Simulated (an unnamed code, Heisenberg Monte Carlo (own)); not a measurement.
# MnSe: the spin model worked by hand

The couplings of MnSe come from one DFT run. What ordering temperature do they give in mean field, and can the program's values be reproduced by hand?

Program: the unnamed code. Level of theory: PBEsol with U = 4 eV on Mn d; plane-wave spin-polarised DFT, collinear, default PAW files, exchange couplings from one run's states. Results are calculated unless marked as measured.

**What experiment says.**

For MnSe, NaCl-type cubic (powder), “Structural and Magnetic Phase Transitions in MnTe-MnSe solid solutions” (2014, arxiv:1410.6562) quotes earlier work: ordering temperature (Neel temperature of cubic phase) about 130 K [literature value; sample partly (30%) converted to NiAs phase below about 270 K, stacking …].

The database entry behind the starting cell differs from later determinations by our own check (about 0.4 % short), so it need not match the best structure at ambient conditions.

In doubt: couplings from runs with rigid moments are approximate, which bears on exchange couplings and what follows from them.

**1. The structure**

Symmetry: Fm-3m, No. 225, cubic system. The conventional cell has a = 5.440 Å, b = 5.440 Å, c = 5.440 Å, α = 90.00°, β = 90.00°, γ = 90.00°. Mn has 6 Se at 2.72 Å nearest. Se has 6 Mn at 2.72 Å nearest. Farther neighbours and most contacts between anions are not listed.

**2. Given**

input.yaml

```yaml
crystal:
  lattice:
    - [0.0, 2.72, 2.72]
    - [2.72, 0.0, 2.72]
    - [5.44, 5.44, 0.0]
  atoms:
    - { symbol: Mn, position: [0.0, 0.0, 0.0], spin: 4.5 }
    - { symbol: Mn, position: [0.0, 0.0, 0.5], spin: -4.5 }
    - { symbol: Se, position: [0.5, 0.5, 0.25] }
    - { symbol: Se, position: [0.5, 0.5, 0.75] }
magnetization:
  spin_polarized: true
kpoints:
  mp_grid: { grid: [8, 8, 4] }
  band_path:
    path:
      - [0.0, 0.0, 0.0]
      - [0.0, 0.0, -0.5]
      - [0.3125, 0.625, 0.125]
      - [0.3125, 0.6875, 0.5]
      - [0.5, 0.5, 0.5]
      - [0.0, 0.0, 0.0]
      - [0.34375, 0.6875, 0.6875]
    npoints: 11
hamiltonian:
  xc: pbesol
  hubbard:
    sites: [{ species: Mn, l: d, u_eff: 4.0, starting_ns: occupation_matrices }]
    projectors: ortho-atomic
scf:
  occupations: { method: fermi_dirac, width: 0.1 }
  lower_state_search: "off"
output:
  write_bands: true
  eigenstates:
    nscf_kmesh: { grid: [10, 10, 5] }
    top_band: c46
    exchange_couplings: { magnetic: [{ species: Mn }] }
checkpoint:
  read: ground.run
```

On the command line:

```sh
> dft run input.yaml --threads 4 --pin off --max-ram 8192MiB --backend cpu --events-out ev --progress --plain --runs-dir out
```

Numbers of over 12 decimals in the logs are rounded to 6 here.

What it wrote:

```text
hamiltonian.hubbard.sites[].starting_ns: atoms 0, 1 take their starting occupation matrices from occupation_matrices, whose run converged
Engine: dft, aarch64-unknown-linux-gnu
Pseudopotentials: kind: paw
Pseudopotential: Mn, paw, valence charge 15, recommended cutoff 420 eV (normal), Mn.paw
Pseudopotential: Se, paw, valence charge 16, recommended cutoff 420 eV (normal), Se.paw
[...]
k-point 1 ↑: bands = [... 27 lower, 9.1975, 9.1975, 10.2261, 10.2261, 13.0857, 13.2561, 13.2561, 13.6379, ... 8 higher]
  k-point 2 ↑: bands = [... 27 lower, 9.0177, 9.0177, 10.4545, 10.4545, 12.9703, 13.1901, 13.1901, 13.8513, ... 8 higher]
  k-point 34 ↓: bands = [... 27 lower, 6.9946, 7.4255, 8.6590, 9.0719, 12.7190, 13.4923, 13.5719, 13.7783, ... 8 higher]
Occupation matrices written to <dir>
[key lines of the parts left out:]
SCF converged after 2 iterations
Magnetization: 0.0000 μB (31.0000 up, 31.0000 down)
Free energy (F): -18585.269561 eV
Fermi energy:    11.146031 eV
```

Elapsed: 7.5 min, on 4 threads of Arm Neoverse V1, shared host; peak memory 2 GiB.

This run about the antiferromagnetic state, at constrained moments, gave the couplings below. The convention is E = −Σ J_ij e_i·e_j over ordered pairs of unit vectors, so every pair counts twice and J > 0 favours parallel moments. The Mn atoms that carry the moments see the same couplings, so one of them stands for all; s is +1 for neighbours whose moment is parallel in this state and −1 for opposed ones.

| distance (Å) | neighbours z | s | J (meV) |
| --- | --- | --- | --- |
| 3.85 | 6 | +1 | 0.0431 |
| 3.85 | 6 | -1 | 0.0805 |
| 5.44 | 6 | -1 | -1.85 |
| 6.66 | 12 | +1 | -0.136 |
| 6.66 | 12 | -1 | -0.155 |
| 7.69 | 6 | +1 | -0.304 |
| 7.69 | 6 | +1 | -0.327 |
| 8.60 | 12 | +1 | -0.101 |
| 8.60 | 12 | -1 | -0.0964 |
| 9.42 | 6 | -1 | -0.0321 |
| 9.42 | 2 | -1 | -0.0381 |

Shells beyond 9.42 Å are left out: from this cut on the running sum stays, over the next shells, within 2.5 % of the sum out to 10.9 Å, so closeness to the program's value is partly built in; the exercise shows the formula.

**3. Mean-field temperature**

Replace the neighbours of one spin by their thermal mean, ⟨e_j⟩ = s_j m ẑ. Since each pair enters the energy twice, the spin feels E = −h e_z with h = 2 J₀ m and J₀ = Σ z s J. A classical unit vector in this field has m = L(h/k_BT), and the Langevin function starts as L(x) ≈ x/3. A solution with m ≠ 0 first appears where 2 J₀/(3 k_BT) = 1.

| distance (Å) | z × s × J | term (meV) | running J₀ (meV) | 2 J₀/3k_B (K) |
| --- | --- | --- | --- | --- |
| 3.85 | 6 × (+1) × (0.0431) | 0.259 | 0.259 | 2.00 |
| 3.85 | 6 × (-1) × (0.0805) | -0.483 | -0.224 | -1.74 |
| 5.44 | 6 × (-1) × (-1.85) | 11.1 | 10.9 | 84.1 |
| 6.66 | 12 × (+1) × (-0.136) | -1.63 | 9.24 | 71.5 |
| 6.66 | 12 × (-1) × (-0.155) | 1.86 | 11.1 | 85.9 |
| 7.69 | 6 × (+1) × (-0.304) | -1.82 | 9.28 | 71.8 |
| 7.69 | 6 × (+1) × (-0.327) | -1.96 | 7.32 | 56.6 |
| 8.60 | 12 × (+1) × (-0.101) | -1.21 | 6.11 | 47.2 |
| 8.60 | 12 × (-1) × (-0.0964) | 1.16 | 7.26 | 56.2 |
| 9.42 | 6 × (-1) × (-0.0321) | 0.193 | 7.46 | 57.7 |
| 9.42 | 2 × (-1) × (-0.0381) | 0.0762 | 7.53 | 58.3 |

With k_B = 0.08617 meV/K: T = 2 × 7.531 / (3 × 0.08617) = 58.3 K. The program, summing all shells, gives 59.7 K.

**4. A check against total energies**

The energy of a collinear order is −Σ z s J a spin, with the signs s of that order. Summed by program over every pair out to 10.9 Å, against the free energies of self-consistent runs at a smearing of 0.1 eV (meV a magnetic atom, above «antiferro q=(0,0,1/2) +−»; q in fractions of the reciprocal vectors of the smallest cell):

| typed order | from the couplings | self-consistent | largest moment (μB) |
| --- | --- | --- | --- |
| antiferro q=(0,1/2,1/2) +− | 21.0 | 28.4 | 4.53 |
| ferro + | 27.8 | 37.7 | 4.56 |

**5. What came out**

```
J₀ from the table                     : 7.53 meV
mean-field temperature by hand        : 58.3 K
mean-field temperature of the program : 59.7 K
```

In words: The table gives J₀ = 7.53 meV and a mean-field temperature of 58.3 K, 2.4 % from the program's value. Summed by distance, the neighbours at 5.44 Å support the order most, with 11.1 meV. The negative terms, 5 of 11, work against the order and lower J₀ by 7.11 meV together. The couplings miss the energies of the other orders by up to 26 %; leaving out the last 1 Å of pairs moves the sums by up to 0.0509 meV. Fluctuations lower the estimate: 29.5 K by Tyablikov, 32.9 K by Monte Carlo (own code), smoothed heat-capacity peak and 34.8 K by its susceptibility peak, against 59.7 K in mean field. Possible causes of the miss against experiment: the U used is a customary value (see the range over U); the sums over empty bands are not converged; classical spins order lower than quantum ones.

To bear in mind: The temperatures are classical; the common factor (S+1)/S = 1.4 would raise each of them, so which level comes nearest to experiment can rest on a cancellation. On simple test lattices, Monte Carlo cells of this size put the heat-capacity peak about 5 % under the transition. Couplings at another state differ pair by pair by 24 % of their summed size (both at rigid moments); this tests the other formula, not the couplings tabled. In sibling runs with other settings (the kind of rotation, the Hubbard U and the functional; 2 of 6 at rigid moments) the mean-field temperature, where this order stays the lowest by its couplings, runs from 128 to 223 K; it is not, or not firmly, in 4 (rigid moments, LDA with U = 4 eV on Mn d, U = 2.4 eV on Mn d and U = 5.6 eV on Mn d). This exercise is set only for crystals whose listed pairs give the program's mean-field value within 4 %, so that agreement is no test of the method. Temperatures are for classical spins of fixed length. The cell is a database entry; whether it is the phase that this substance takes at low temperature was not checked, so the results belong to this structure alone. The program's own search for lower states was off in the run that this rests on.

Calculation against experiment:

```
                quantity  measured  mean field, by hand     Tyablikov  Monte Carlo (own code), smoothed heat-capacity peak  its susceptibility peak
ordering temperature (K)       130         58 (-55.2 %)  29 (-77.3 %)                                         33 (-74.7 %)             35 (-73.3 %)
```

Measured values from arxiv:1410.6562 (2014).

How well it matches: For the ordering temperature, of the levels listed nearest comes mean field, by hand (-55.2 %) and farthest Tyablikov (-77.3 %). No cell relaxation is part of this session. Limits of convergence are named above.

[Logs and program files are shortened in this print: banners, set-up blocks, solver, clock and traceback lines can be left out without a mark of their own.]

[Logs are printed without paths, hosts, clocks, repeated set-up lines and the standing remarks that a program may print on its own settings, such as how far it seeks lower states.]

[Hosts, paths, dates, database ids (printed as entryN), source tags and the programs' standing remarks are cut or masked in the printed files.]

[Where a cell is said to come from a database of computed structures, the database is the Materials Project.]
